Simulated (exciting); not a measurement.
Consider CsCaF3, space group Pm-3m.

```cif
data_structure
_symmetry_space_group_name_H-M 'P 1'
_symmetry_Int_Tables_number 1
_cell_length_a 4.5205
_cell_length_b 4.5205
_cell_length_c 4.5205
_cell_angle_alpha 90.000
_cell_angle_beta 90.000
_cell_angle_gamma 90.000
_cell_volume 92.38
loop_
_atom_site_label
_atom_site_type_symbol
_atom_site_fract_x
_atom_site_fract_y
_atom_site_fract_z
_atom_site_occupancy
Cs1 Cs 0.00000 0.00000 0.00000 1
Ca2 Ca 0.50000 0.50000 0.50000 1
F3 F 0.50000 0.50000 0.00000 1
F4 F 0.50000 0.00000 0.50000 1
F5 F 0.00000 0.50000 0.50000 1
```

Absorber: atom 2, with 6 F at 2.26 Å (octahedral, site symmetry m-3m). Method: exciting, all-electron LAPW+lo, LDA, exchange and screened direct term (singlet BSE), 3×3×3 shifted k points, 49 conduction bands, |G+q| up to 3 bohr⁻¹, full RPA screening with nempty = 78, Lorentzian half width 0.45 eV.

**Question.** Predict the Ca K near-edge structure at this level.

Bound core exciton? Undecided on this mesh: the first bright state (over 5 % of the brightest) lies at -0.50 eV from the Kohn–Sham onset and at -1.04 eV from the lowest bare transition of its own mesh; weaker or dark states reach down to -7.39 eV. Maxima (height): 0.2 eV (0.77), 2.4 eV (0.53), 5.7 eV (0.96), 10.0 eV (1.00), 10.9 eV (0.98), 16.0 eV (0.52) and 20.6 eV (0.48).

Energy from the Kohn–Sham onset, core level to the lowest empty state found on the meshes used; Im ε in relative units:

```
E (eV)  Im ε
  -4.0  0.02
  -3.5  0.03
  -3.0  0.03
  -2.5  0.04
  -2.0  0.06
  -1.5  0.09
  -1.0  0.15
  -0.5  0.34
   0.0  0.68
   0.5  0.67
   1.0  0.41
   1.5  0.36
   2.0  0.42
   2.5  0.53
   3.0  0.40
   3.5  0.34
   4.0  0.36
   4.5  0.45
   5.0  0.69
   5.5  0.92
   6.0  0.89
   6.5  0.70
   7.0  0.59
   7.5  0.49
   8.0  0.51
   8.5  0.61
   9.0  0.72
   9.5  0.84
  10.0  0.99
  10.5  0.97
  11.0  0.97
  11.5  0.72
  12.0  0.48
  12.5  0.36
  13.0  0.33
  13.5  0.28
  14.0  0.24
  14.5  0.24
  15.0  0.28
  15.5  0.41
  16.0  0.52
  16.5  0.46
  17.0  0.43
  17.5  0.39
  18.0  0.32
  18.5  0.32
  19.0  0.29
  19.5  0.33
  20.0  0.43
  20.5  0.48
  21.0  0.42
  21.5  0.33
  22.0  0.32
```

A mesh of 27 points doesn't converge binding energies, and fine structure above the first lines is partly noise of the mesh. Exchange and the short-range direct term aren't converged in the kernel cutoff. The zero comes from the unshifted 3×3×3 ground-state mesh; it is exact only where the band minimum lies on that mesh. The Kohn–Sham onset, 3932 eV, is no photon energy (tabulated edge of the element: 4038.5 eV): the scale needs a rigid shift. No quasiparticle correction widens the gap or stretches the bands. Quadrupole transitions, which feed the pre-edge, are left out. Vibrations and energy-dependent lifetimes are left out. The structure is a Materials Project entry, computed there, and may be a hypothetical form.

Wall times in the study that this comes from, which may hold more runs than are used here (exciting, LDA, LAPW, CsCaF3, 5 atoms, k-mesh 3×3×3), all on 4 MPI ranks of Arm Neoverse V2, shared host:

| run | empty bands | runs | wall time |
| --- | --- | --- | --- |
| SCF | – | 2 | 38 to 39 s each |
| core-level BSE | 49 | 1 | 12 min |

Each time is that of one step. Some steps read the files of earlier runs, which need not all be listed here.

[Banner, clock and machine lines of the logs are left out without a mark of their own.]

[Logs are printed without paths, hosts, clocks, repeated set-up lines and the standing remarks that a program may print on its own settings, such as how far it seeks lower states.]

[Hosts, paths, dates, database ids (printed as entryN), source tags and the programs' standing remarks are cut or masked in the printed files.]
